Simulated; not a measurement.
# Cr3Te4: which magnetic order is lowest, part 2 of 3

A self-consistent run ends on one state, which hangs on the start. Several orders of Cr3Te4 are therefore started and their energies compared.

Plane-wave spin-polarised DFT; first run at PBEsol with U = 3.5 eV on Cr d; each input names its own settings.

So far, largest site moment (μB): step 2 (order 1, typed as ferro +++) 3.78.

## (3) Run 2 (antiferro q=(1/2,1/2,0) +−−+−+)

Level of this step: PBEsol with U = 3.5 eV on Cr d; plane-wave spin-polarised DFT, collinear, default PAW files, self-consistent single point.

Wavevectors q are in fractions of the reciprocal vectors of the first cell as typed.

Opposed moments come next; the k mesh has the same density, so that energies compare.

To compare like with like, the orbital state of the lowest run so far is carried over.

This order needs a doubled cell of 14 atoms.

Contents of input.yaml:

```yaml
crystal:
  lattice:
    - [14.251794265, -4.00258968, 0.0]
    - [14.251794265, 0.0, 0.0]
    - [-3.2858711977, 0.0, 6.1627202627]
  atoms:
    - { symbol: Cr, position: [0.0, 0.0, 0.0], spin: 3.0 }
    - { symbol: Cr, position: [0.5, 0.0, 0.0], spin: -3.0 }
    - { symbol: Cr, position: [0.0, 0.7406675, 0.72285042], spin: -3.0 }
    - { symbol: Cr, position: [0.5, 0.7406675, 0.72285042], spin: 3.0 }
    - { symbol: Cr, position: [0.0, 0.2593325, 0.27714958], spin: -3.0 }
    - { symbol: Cr, position: [0.5, 0.2593325, 0.27714958], spin: 3.0 }
    - { symbol: Te, position: [0.0, 0.63333127, 0.9733652] }
    - { symbol: Te, position: [0.5, 0.63333127, 0.9733652] }
    - { symbol: Te, position: [0.0, 0.36666873, 0.0266348] }
    - { symbol: Te, position: [0.5, 0.36666873, 0.0266348] }
    - { symbol: Te, position: [0.0, 0.87738752, 0.54784175] }
    - { symbol: Te, position: [0.5, 0.87738752, 0.54784175] }
    - { symbol: Te, position: [0.0, 0.12261248, 0.45215825] }
    - { symbol: Te, position: [0.5, 0.12261248, 0.45215825] }
magnetization:
  spin_polarized: true
kpoints:
  mp_grid: { grid: [4, 8, 6] }
hamiltonian:
  xc: pbesol
  hubbard:
    occupation_matrices:
      a0_more:
        matrix:
          - [0.814, 0.0301, 0.0, 0.0034, 0.0]
          - [0.0301, 0.969, 0.0, -0.0034, 0.0]
          - [0.0, 0.0, 0.9723, 0.0, -0.0173]
          - [0.0034, -0.0034, 0.0, 0.9846, 0.0]
          - [0.0, 0.0, -0.0173, 0.0, 0.8031]
      a0_less:
        matrix:
          - [0.1362, -0.0137, 0.0, -0.0009, 0.0]
          - [-0.0137, 0.045, 0.0, -0.0076, 0.0]
          - [0.0, 0.0, 0.0356, 0.0, 0.0089]
          - [-0.0009, -0.0076, 0.0, 0.0375, 0.0]
          - [0.0, 0.0, 0.0089, 0.0, 0.1351]
      a1_more:
        matrix:
          - [0.9674, 0.0377, 0.0, 0.0413, 0.0]
          - [0.0377, 0.8763, 0.0, -0.1108, 0.0]
          - [0.0, 0.0, 0.7989, 0.0, 0.0932]
          - [0.0413, -0.1108, 0.0, 0.8677, 0.0]
          - [0.0, 0.0, 0.0932, 0.0, 0.9355]
      a1_less:
        matrix:
          - [0.0435, -0.0173, 0.0, -0.0192, 0.0]
          - [-0.0173, 0.1019, 0.0, 0.0603, 0.0]
          - [0.0, 0.0, 0.1426, 0.0, -0.0487]
          - [-0.0192, 0.0603, 0.0, 0.1045, 0.0]
          - [0.0, 0.0, -0.0487, 0.0, 0.063]
      a2_more:
        matrix:
          - [0.9674, 0.0377, 0.0, 0.0413, 0.0]
          - [0.0377, 0.8763, 0.0, -0.1108, 0.0]
          - [0.0, 0.0, 0.7989, 0.0, 0.0932]
          - [0.0413, -0.1108, 0.0, 0.8677, 0.0]
          - [0.0, 0.0, 0.0932, 0.0, 0.9355]
      a2_less:
        matrix:
          - [0.0435, -0.0173, 0.0, -0.0192, 0.0]
          - [-0.0173, 0.1019, 0.0, 0.0603, 0.0]
          - [0.0, 0.0, 0.1426, 0.0, -0.0487]
          - [-0.0192, 0.0603, 0.0, 0.1045, 0.0]
          - [0.0, 0.0, -0.0487, 0.0, 0.063]
    sites:
      - { site: 0, l: d, u_eff: 3.5, starting_ns: [{ spin: up, occupation_matrix: a0_more }, { spin: down, occupation_matrix: a0_less }] }
      - { site: 1, l: d, u_eff: 3.5, starting_ns: [{ spin: up, occupation_matrix: a0_less }, { spin: down, occupation_matrix: a0_more }] }
      - { site: 2, l: d, u_eff: 3.5, starting_ns: [{ spin: up, occupation_matrix: a1_less }, { spin: down, occupation_matrix: a1_more }] }
      - { site: 3, l: d, u_eff: 3.5, starting_ns: [{ spin: up, occupation_matrix: a1_more }, { spin: down, occupation_matrix: a1_less }] }
      - { site: 4, l: d, u_eff: 3.5, starting_ns: [{ spin: up, occupation_matrix: a2_less }, { spin: down, occupation_matrix: a2_more }] }
      - { site: 5, l: d, u_eff: 3.5, starting_ns: [{ spin: up, occupation_matrix: a2_more }, { spin: down, occupation_matrix: a2_less }] }
scf:
  occupations: { method: fermi_dirac, width: 0.05 }
  lower_state_search: "off"
checkpoint:
  write: ground.run
  compress: false
  write_wavefunctions: false
  write_every: 100000
```

The run is started by

```bash
$ dft run input.yaml --threads 4 --pin off --max-ram 15360MiB --backend cpu --events-out ev --progress --plain --runs-dir out
```

Numbers of over 12 decimals in the logs are rounded to 6 here.

The program printed:

```text
[...]
Crystal: 14 atoms, lattice volume = 351.547 Å³
Basis set: ecut = 420 eV, 6889 PW (Γ)
Bands: 138, of which v1, the nominal top of the filled ones, is band 106 counted from 1 (105 counted from 0)
Symmetry: 4 space group operations
[...]
k-points: 66 of 192
[...]
Starting moments: Σ|m| = 18 μB on 6 of 14 sites
Starting magnetic order: antiferromagnet; a translation exchanges its spin sublattices: spin-degenerate at every k-point
[...]
SCF iter   1: F=—  HF=-75299.844631 eV  |F-HF|=—  |Δ(HF+E_count)|=         —  Δρ=4.75e-2 (↑4.75e-2 ↓4.75e-2)  dr2=3.23e1  dr2_m=1.31e0  M=0.000 μB ∫|m|=21.958 μB  β_m=1.00  ethr=3.10e-3  ⟨swp⟩=6.0  Hψ=34371  notcnv=0  defer=110
[...]
SCF iter  15: F=-75297.581503 eV  HF=-75297.581503 eV  |F-HF|=2.14e-9  |Δ(HF+E_count)|=   1.93e-8  Δρ=7.43e-7 (↑7.43e-7 ↓7.43e-7)  dr2=1.16e-8  dr2_m=3.58e-10  M=0.000 μB ∫|m|=26.038 μB  ethr=4.72e-11  ⟨swp⟩=2.0  Hψ=16376  notcnv=0
SCF 1 converged in 15 iterations: F = -75297.581503 eV  dr2 = 1.16e-8
[...]
SCF converged after 15 iterations
Magnetization: 0.0000 μB (106.0000 up, 106.0000 down)
Absolute magnetization: 26.0825 μB (∫|ρ↑−ρ↓|, with the PAW one-centre terms)
[...]
Per-site moments (μB) at R_I (Å): [(3.798610, 1.154500), (-3.798610, 1.154500), (-3.580141, 1.123408), (3.580141, 1.123408), (-3.580141, 1.123408), (3.580141, 1.123408), (0.048441, 1.160848), (-0.048441, 1.160848), (0.048441, 1.160848), (-0.048441, 1.160848), (-0.105830, 1.123408), (0.105830, 1.123408), (-0.105830, 1.123408), (0.105830, 1.123408)]
Free energy (F): -75297.581503 eV
[...]
Internal energy: -75297.532950 eV  (E = F + TS)
E sigma→0 (E₀):  -75297.557227 eV
Entropy (-TS):   -0.048553 eV (-3.468 meV/atom)
Fermi energy:    10.306441 eV
[...]
--- Specified on-site occupations, and those of the state reported ---
  electrons in the specified blocks: 29.4700 specified, 29.3364 found
  site 1 (l=d) ↓: largest change of an orbital's occupation 0.0517; electrons 4.5430 specified, 4.5238 found; spectral distance 0.0544
  site 0 (l=d) ↑: largest change of an orbital's occupation 0.0517; electrons 4.5430 specified, 4.5238 found; spectral distance 0.0544
[...]
and 4 further, of a largest change up to 0.0094
Occupation matrices written to <dir>
```

Run time: 75 s. Hardware: 4 threads of Arm Neoverse V2, shared host; peak memory 4.9 GiB.

Site moment by atom:

| atom | site moment (μB) |
| --- | --- |
| Cr1 | 3.80 |
| Cr2 | -3.80 |
| Cr3 | -3.58 |
| Cr4 | 3.58 |
| Cr5 | -3.58 |
| Cr6 | 3.58 |
| Te7 | 0.05 |
| Te8 | -0.05 |
| Te9 | 0.05 |
| Te10 | -0.05 |
| Te11 | -0.11 |
| Te12 | 0.11 |
| Te13 | -0.11 |
| Te14 | 0.11 |

The program warns that the typed orbital occupations were not kept in this run.

The run ends antiferromagnetic, with moments up to 3.80 μB, 59.7 meV an atom above the first run in free energy.

## (4) Run 3 (antiferro q=(0,0,1/2) +−+−+−)

A self-consistent run from these starting moments shows which magnetic state they lead to.

To compare like with like, the orbital state of the lowest run so far is carried over.

This order needs a doubled cell of 14 atoms.

This run holds the same structure in another cell (a 14.803 → 7.402 Å, b 14.252 → 7.402 Å, c 6.984 → 13.968 Å, α 118.1 → 116.9°, γ 15.7 → 31.4°).

Contents of input.yaml:

```yaml
crystal:
  lattice:
    - [7.1258971325, -2.00129484, 0.0]
    - [7.1258971325, 2.00129484, 0.0]
    - [-6.5717423954, 0.0, 12.3254405254]
  atoms:
    - { symbol: Cr, position: [0.0, 0.0, 0.0], spin: 3.0 }
    - { symbol: Cr, position: [0.0, 0.0, 0.5], spin: -3.0 }
    - { symbol: Cr, position: [0.7406675, 0.7406675, 0.36142521], spin: 3.0 }
    - { symbol: Cr, position: [0.7406675, 0.7406675, 0.86142521], spin: -3.0 }
    - { symbol: Cr, position: [0.2593325, 0.2593325, 0.13857479], spin: 3.0 }
    - { symbol: Cr, position: [0.2593325, 0.2593325, 0.63857479], spin: -3.0 }
    - { symbol: Te, position: [0.63333127, 0.63333127, 0.4866826] }
    - { symbol: Te, position: [0.63333127, 0.63333127, 0.9866826] }
    - { symbol: Te, position: [0.36666873, 0.36666873, 0.0133174] }
    - { symbol: Te, position: [0.36666873, 0.36666873, 0.5133174] }
    - { symbol: Te, position: [0.87738752, 0.87738752, 0.273920875] }
    - { symbol: Te, position: [0.87738752, 0.87738752, 0.773920875] }
    - { symbol: Te, position: [0.12261248, 0.12261248, 0.226079125] }
    - { symbol: Te, position: [0.12261248, 0.12261248, 0.726079125] }
magnetization:
  spin_polarized: true
kpoints:
  mp_grid: { grid: [8, 8, 3] }
hamiltonian:
  xc: pbesol
  hubbard:
    occupation_matrices:
      a0_more:
        matrix:
          - [0.814, 0.0301, 0.0, 0.0034, 0.0]
          - [0.0301, 0.969, 0.0, -0.0034, 0.0]
          - [0.0, 0.0, 0.9723, 0.0, -0.0173]
          - [0.0034, -0.0034, 0.0, 0.9846, 0.0]
          - [0.0, 0.0, -0.0173, 0.0, 0.8031]
      a0_less:
        matrix:
          - [0.1362, -0.0137, 0.0, -0.0009, 0.0]
          - [-0.0137, 0.045, 0.0, -0.0076, 0.0]
          - [0.0, 0.0, 0.0356, 0.0, 0.0089]
          - [-0.0009, -0.0076, 0.0, 0.0375, 0.0]
          - [0.0, 0.0, 0.0089, 0.0, 0.1351]
      a1_more:
        matrix:
          - [0.9674, 0.0377, 0.0, 0.0413, 0.0]
          - [0.0377, 0.8763, 0.0, -0.1108, 0.0]
          - [0.0, 0.0, 0.7989, 0.0, 0.0932]
          - [0.0413, -0.1108, 0.0, 0.8677, 0.0]
          - [0.0, 0.0, 0.0932, 0.0, 0.9355]
      a1_less:
        matrix:
          - [0.0435, -0.0173, 0.0, -0.0192, 0.0]
          - [-0.0173, 0.1019, 0.0, 0.0603, 0.0]
          - [0.0, 0.0, 0.1426, 0.0, -0.0487]
          - [-0.0192, 0.0603, 0.0, 0.1045, 0.0]
          - [0.0, 0.0, -0.0487, 0.0, 0.063]
      a2_more:
        matrix:
          - [0.9674, 0.0377, 0.0, 0.0413, 0.0]
          - [0.0377, 0.8763, 0.0, -0.1108, 0.0]
          - [0.0, 0.0, 0.7989, 0.0, 0.0932]
          - [0.0413, -0.1108, 0.0, 0.8677, 0.0]
          - [0.0, 0.0, 0.0932, 0.0, 0.9355]
      a2_less:
        matrix:
          - [0.0435, -0.0173, 0.0, -0.0192, 0.0]
          - [-0.0173, 0.1019, 0.0, 0.0603, 0.0]
          - [0.0, 0.0, 0.1426, 0.0, -0.0487]
          - [-0.0192, 0.0603, 0.0, 0.1045, 0.0]
          - [0.0, 0.0, -0.0487, 0.0, 0.063]
    sites:
      - { site: 0, l: d, u_eff: 3.5, starting_ns: [{ spin: up, occupation_matrix: a0_more }, { spin: down, occupation_matrix: a0_less }] }
      - { site: 1, l: d, u_eff: 3.5, starting_ns: [{ spin: up, occupation_matrix: a0_less }, { spin: down, occupation_matrix: a0_more }] }
      - { site: 2, l: d, u_eff: 3.5, starting_ns: [{ spin: up, occupation_matrix: a1_more }, { spin: down, occupation_matrix: a1_less }] }
      - { site: 3, l: d, u_eff: 3.5, starting_ns: [{ spin: up, occupation_matrix: a1_less }, { spin: down, occupation_matrix: a1_more }] }
      - { site: 4, l: d, u_eff: 3.5, starting_ns: [{ spin: up, occupation_matrix: a2_more }, { spin: down, occupation_matrix: a2_less }] }
      - { site: 5, l: d, u_eff: 3.5, starting_ns: [{ spin: up, occupation_matrix: a2_less }, { spin: down, occupation_matrix: a2_more }] }
scf:
  occupations: { method: fermi_dirac, width: 0.05 }
  lower_state_search: "off"
checkpoint:
  write: ground.run
  compress: false
  write_wavefunctions: false
  write_every: 100000
```

The program printed:

```text
[...]
Crystal: 14 atoms, lattice volume = 351.547 Å³
Basis set: ecut = 420 eV, 6899 PW (Γ)
Bands: 138, of which v1, the nominal top of the filled ones, is band 106 counted from 1 (105 counted from 0)
Symmetry: 2 space group operations
[...]
k-points: 57 of 192 (time reversal used)
[...]
Starting moments: Σ|m| = 18 μB on 6 of 14 sites
[...]
Free energy (F): -75297.852690 eV
[...]
Internal energy: -75297.819448 eV  (E = F + TS)
E sigma→0 (E₀):  -75297.836069 eV
Entropy (-TS):   -0.033242 eV (-2.374 meV/atom)
Fermi energy:    10.360272 eV
[...]
--- Specified on-site occupations, and those of the state reported ---
  electrons in the specified blocks: 29.4700 specified, 29.3367 found
[...]
and 4 further, of a largest change up to 0.0042
Occupation matrices written to <dir>
[key lines of the parts left out:]
SCF converged after 15 iterations
Magnetization: 0.0000 μB (106.0000 up, 106.0000 down)
```

It took 2.1 min on 4 threads; peak memory 4.1 GiB; 8 min of CPU time.

Site moment by atom:

| atom | site moment (μB) |
| --- | --- |
| Cr1 | 3.80 |
| Cr2 | -3.80 |
| Cr3 | 3.61 |
| Cr4 | -3.61 |
| Cr5 | 3.59 |
| Cr6 | -3.59 |
| Te7 | 0.16 |
| Te8 | -0.16 |
| Te9 | -0.05 |
| Te10 | 0.05 |
| Te11 | -0.21 |
| Te12 | 0.21 |
| Te13 | -0.29 |
| Te14 | 0.29 |

The program warns that the typed orbital occupations were not kept in this run.

The run ends antiferromagnetic, with moments up to 3.80 μB, 40.3 meV an atom above the first run in free energy.

## (5) Order 4, typed as antiferro q=(0,1/2,0) +−+−+−

The density is converged from the given moments; the state reached depends on that start.

To compare like with like, the orbital state of the lowest run so far is carried over.

The cell is doubled to 14 atoms to hold this order.

This run holds the same structure in another cell (b 7.402 → 14.803 Å, c 13.968 → 6.984 Å).

input.yaml, the sections that differ from step 4:

```yaml
crystal:
  lattice:
    - [7.1258971325, -2.00129484, 0.0]
    - [14.251794265, 4.00258968, 0.0]
    - [-3.2858711977, 0.0, 6.1627202627]
  atoms:
    - { symbol: Cr, position: [0.0, 0.0, 0.0], spin: 3.0 }
    - { symbol: Cr, position: [0.0, 0.5, 0.0], spin: -3.0 }
    - { symbol: Cr, position: [0.7406675, 0.37033375, 0.72285042], spin: 3.0 }
    - { symbol: Cr, position: [0.7406675, 0.87033375, 0.72285042], spin: -3.0 }
    - { symbol: Cr, position: [0.2593325, 0.12966625, 0.27714958], spin: 3.0 }
    - { symbol: Cr, position: [0.2593325, 0.62966625, 0.27714958], spin: -3.0 }
    - { symbol: Te, position: [0.63333127, 0.316665635, 0.9733652] }
    - { symbol: Te, position: [0.63333127, 0.816665635, 0.9733652] }
    - { symbol: Te, position: [0.36666873, 0.183334365, 0.0266348] }
    - { symbol: Te, position: [0.36666873, 0.683334365, 0.0266348] }
    - { symbol: Te, position: [0.87738752, 0.43869376, 0.54784175] }
    - { symbol: Te, position: [0.87738752, 0.93869376, 0.54784175] }
    - { symbol: Te, position: [0.12261248, 0.06130624, 0.45215825] }
    - { symbol: Te, position: [0.12261248, 0.56130624, 0.45215825] }
kpoints:
  mp_grid: { grid: [8, 4, 6] }
# magnetization, hamiltonian, scf, checkpoint: as in step 4
```

The program printed:

```text
[...]
Crystal: 14 atoms, lattice volume = 351.547 Å³
Basis set: ecut = 420 eV, 6881 PW (Γ)
Bands: 138, of which v1, the nominal top of the filled ones, is band 106 counted from 1 (105 counted from 0)
Symmetry: 1 space group operations
[...]
k-points: 100 of 192 (time reversal used)
[...]
Starting moments: Σ|m| = 18 μB on 6 of 14 sites
[...]
Free energy (F): -75297.541804 eV
[...]
Internal energy: -75297.493093 eV  (E = F + TS)
E sigma→0 (E₀):  -75297.517448 eV
Entropy (-TS):   -0.048711 eV (-3.479 meV/atom)
Fermi energy:    10.345966 eV
[...]
--- Specified on-site occupations, and those of the state reported ---
  electrons in the specified blocks: 29.4700 specified, 29.3488 found
[...]
and 4 further, of a largest change up to 0.0095
Occupation matrices written to <dir>
[key lines of the parts left out:]
SCF converged after 15 iterations
Magnetization: 0.0000 μB (106.0000 up, 106.0000 down)
```

The job ended after 3.4 min (4 threads; peak memory 6.3 GiB).

The program warns that the typed orbital occupations were not kept in this run.

The run ends antiferromagnetic, with moments up to 3.81 μB, 62.5 meV an atom above the first run in free energy.

## (6) Run 5 (antiferro q=(0,1/2,1/2) +−−+−+)

To compare like with like, the orbital state of the lowest run so far is carried over.

This order needs a doubled cell of 14 atoms.

This run holds the same structure in another cell (c 6.984 → 7.532 Å, α 116.9 → 55.8°, β 116.9 → 65.2°).

Contents of input.yaml:

```yaml
crystal:
  lattice:
    - [7.1258971325, -2.00129484, 0.0]
    - [14.251794265, 4.00258968, 0.0]
    - [3.8400259348, 2.00129484, 6.1627202627]
  atoms:
    - { symbol: Cr, position: [0.0, 0.0, 0.0], spin: 3.0 }
    - { symbol: Cr, position: [0.0, 0.5, 0.0], spin: -3.0 }
    - { symbol: Cr, position: [0.7406675, 0.00890854, 0.72285042], spin: -3.0 }
    - { symbol: Cr, position: [0.7406675, 0.50890854, 0.72285042], spin: 3.0 }
    - { symbol: Cr, position: [0.2593325, 0.99109146, 0.27714958], spin: -3.0 }
    - { symbol: Cr, position: [0.2593325, 0.49109146, 0.27714958], spin: 3.0 }
    - { symbol: Te, position: [0.63333127, 0.829983035, 0.9733652] }
    - { symbol: Te, position: [0.63333127, 0.329983035, 0.9733652] }
    - { symbol: Te, position: [0.36666873, 0.170016965, 0.0266348] }
    - { symbol: Te, position: [0.36666873, 0.670016965, 0.0266348] }
    - { symbol: Te, position: [0.87738752, 0.164772885, 0.54784175] }
    - { symbol: Te, position: [0.87738752, 0.664772885, 0.54784175] }
    - { symbol: Te, position: [0.12261248, 0.835227115, 0.45215825] }
    - { symbol: Te, position: [0.12261248, 0.335227115, 0.45215825] }
magnetization:
  spin_polarized: true
kpoints:
  mp_grid: { grid: [8, 5, 5] }
hamiltonian:
  xc: pbesol
  hubbard:
    occupation_matrices:
      a0_more:
        matrix:
          - [0.814, 0.0301, 0.0, 0.0034, 0.0]
          - [0.0301, 0.969, 0.0, -0.0034, 0.0]
          - [0.0, 0.0, 0.9723, 0.0, -0.0173]
          - [0.0034, -0.0034, 0.0, 0.9846, 0.0]
          - [0.0, 0.0, -0.0173, 0.0, 0.8031]
      a0_less:
        matrix:
          - [0.1362, -0.0137, 0.0, -0.0009, 0.0]
          - [-0.0137, 0.045, 0.0, -0.0076, 0.0]
          - [0.0, 0.0, 0.0356, 0.0, 0.0089]
          - [-0.0009, -0.0076, 0.0, 0.0375, 0.0]
          - [0.0, 0.0, 0.0089, 0.0, 0.1351]
      a1_more:
        matrix:
          - [0.9674, 0.0377, 0.0, 0.0413, 0.0]
          - [0.0377, 0.8763, 0.0, -0.1108, 0.0]
          - [0.0, 0.0, 0.7989, 0.0, 0.0932]
          - [0.0413, -0.1108, 0.0, 0.8677, 0.0]
          - [0.0, 0.0, 0.0932, 0.0, 0.9355]
      a1_less:
        matrix:
          - [0.0435, -0.0173, 0.0, -0.0192, 0.0]
          - [-0.0173, 0.1019, 0.0, 0.0603, 0.0]
          - [0.0, 0.0, 0.1426, 0.0, -0.0487]
          - [-0.0192, 0.0603, 0.0, 0.1045, 0.0]
          - [0.0, 0.0, -0.0487, 0.0, 0.063]
      a2_more:
        matrix:
          - [0.9674, 0.0377, 0.0, 0.0413, 0.0]
          - [0.0377, 0.8763, 0.0, -0.1108, 0.0]
          - [0.0, 0.0, 0.7989, 0.0, 0.0932]
          - [0.0413, -0.1108, 0.0, 0.8677, 0.0]
          - [0.0, 0.0, 0.0932, 0.0, 0.9355]
      a2_less:
        matrix:
          - [0.0435, -0.0173, 0.0, -0.0192, 0.0]
          - [-0.0173, 0.1019, 0.0, 0.0603, 0.0]
          - [0.0, 0.0, 0.1426, 0.0, -0.0487]
          - [-0.0192, 0.0603, 0.0, 0.1045, 0.0]
          - [0.0, 0.0, -0.0487, 0.0, 0.063]
    sites:
      - { site: 0, l: d, u_eff: 3.5, starting_ns: [{ spin: up, occupation_matrix: a0_more }, { spin: down, occupation_matrix: a0_less }] }
      - { site: 1, l: d, u_eff: 3.5, starting_ns: [{ spin: up, occupation_matrix: a0_less }, { spin: down, occupation_matrix: a0_more }] }
      - { site: 2, l: d, u_eff: 3.5, starting_ns: [{ spin: up, occupation_matrix: a1_less }, { spin: down, occupation_matrix: a1_more }] }
      - { site: 3, l: d, u_eff: 3.5, starting_ns: [{ spin: up, occupation_matrix: a1_more }, { spin: down, occupation_matrix: a1_less }] }
      - { site: 4, l: d, u_eff: 3.5, starting_ns: [{ spin: up, occupation_matrix: a2_less }, { spin: down, occupation_matrix: a2_more }] }
      - { site: 5, l: d, u_eff: 3.5, starting_ns: [{ spin: up, occupation_matrix: a2_more }, { spin: down, occupation_matrix: a2_less }] }
scf:
  occupations: { method: fermi_dirac, width: 0.05 }
  lower_state_search: "off"
checkpoint:
  write: ground.run
  compress: false
  write_wavefunctions: false
  write_every: 100000
```

The program printed:

```text
[...]
Crystal: 14 atoms, lattice volume = 351.547 Å³
Basis set: ecut = 420 eV, 6895 PW (Γ)
Bands: 138, of which v1, the nominal top of the filled ones, is band 106 counted from 1 (105 counted from 0)
Symmetry: 2 space group operations
[...]
k-points: 101 of 200
[...]
Starting moments: Σ|m| = 18 μB on 6 of 14 sites
[...]
Free energy (F): -75297.597260 eV
[...]
Internal energy: -75297.538210 eV  (E = F + TS)
E sigma→0 (E₀):  -75297.567735 eV
Entropy (-TS):   -0.059051 eV (-4.218 meV/atom)
Fermi energy:    10.303540 eV
[...]
--- Specified on-site occupations, and those of the state reported ---
  electrons in the specified blocks: 29.4700 specified, 29.3643 found
[...]
and 4 further, of a largest change up to 0.0079
Occupation matrices written to <dir>
[key lines of the parts left out:]
SCF converged after 14 iterations
Magnetization: 0.0000 μB (106.0000 up, 106.0000 down)
```

Run time: 1.8 min. Hardware: 4 threads; peak memory 6.6 GiB; 7 min of CPU time.

The program warns that the typed orbital occupations were not kept in this run.

The run ends antiferromagnetic, with moments up to 3.79 μB, 58.5 meV an atom above the first run in free energy.

[end of part 2 of 3]

[Logs and program files are shortened in this print: banners, set-up blocks, solver, clock and traceback lines can be left out without a mark of their own.]

[Logs are printed without paths, hosts, clocks, repeated set-up lines and the standing remarks that a program may print on its own settings, such as how far it seeks lower states.]

[Hosts, paths, dates, database ids (printed as entryN), source tags and the programs' standing remarks are cut or masked in the printed files.]

[Where a cell is said to come from a database of computed structures, the database is the Materials Project.]
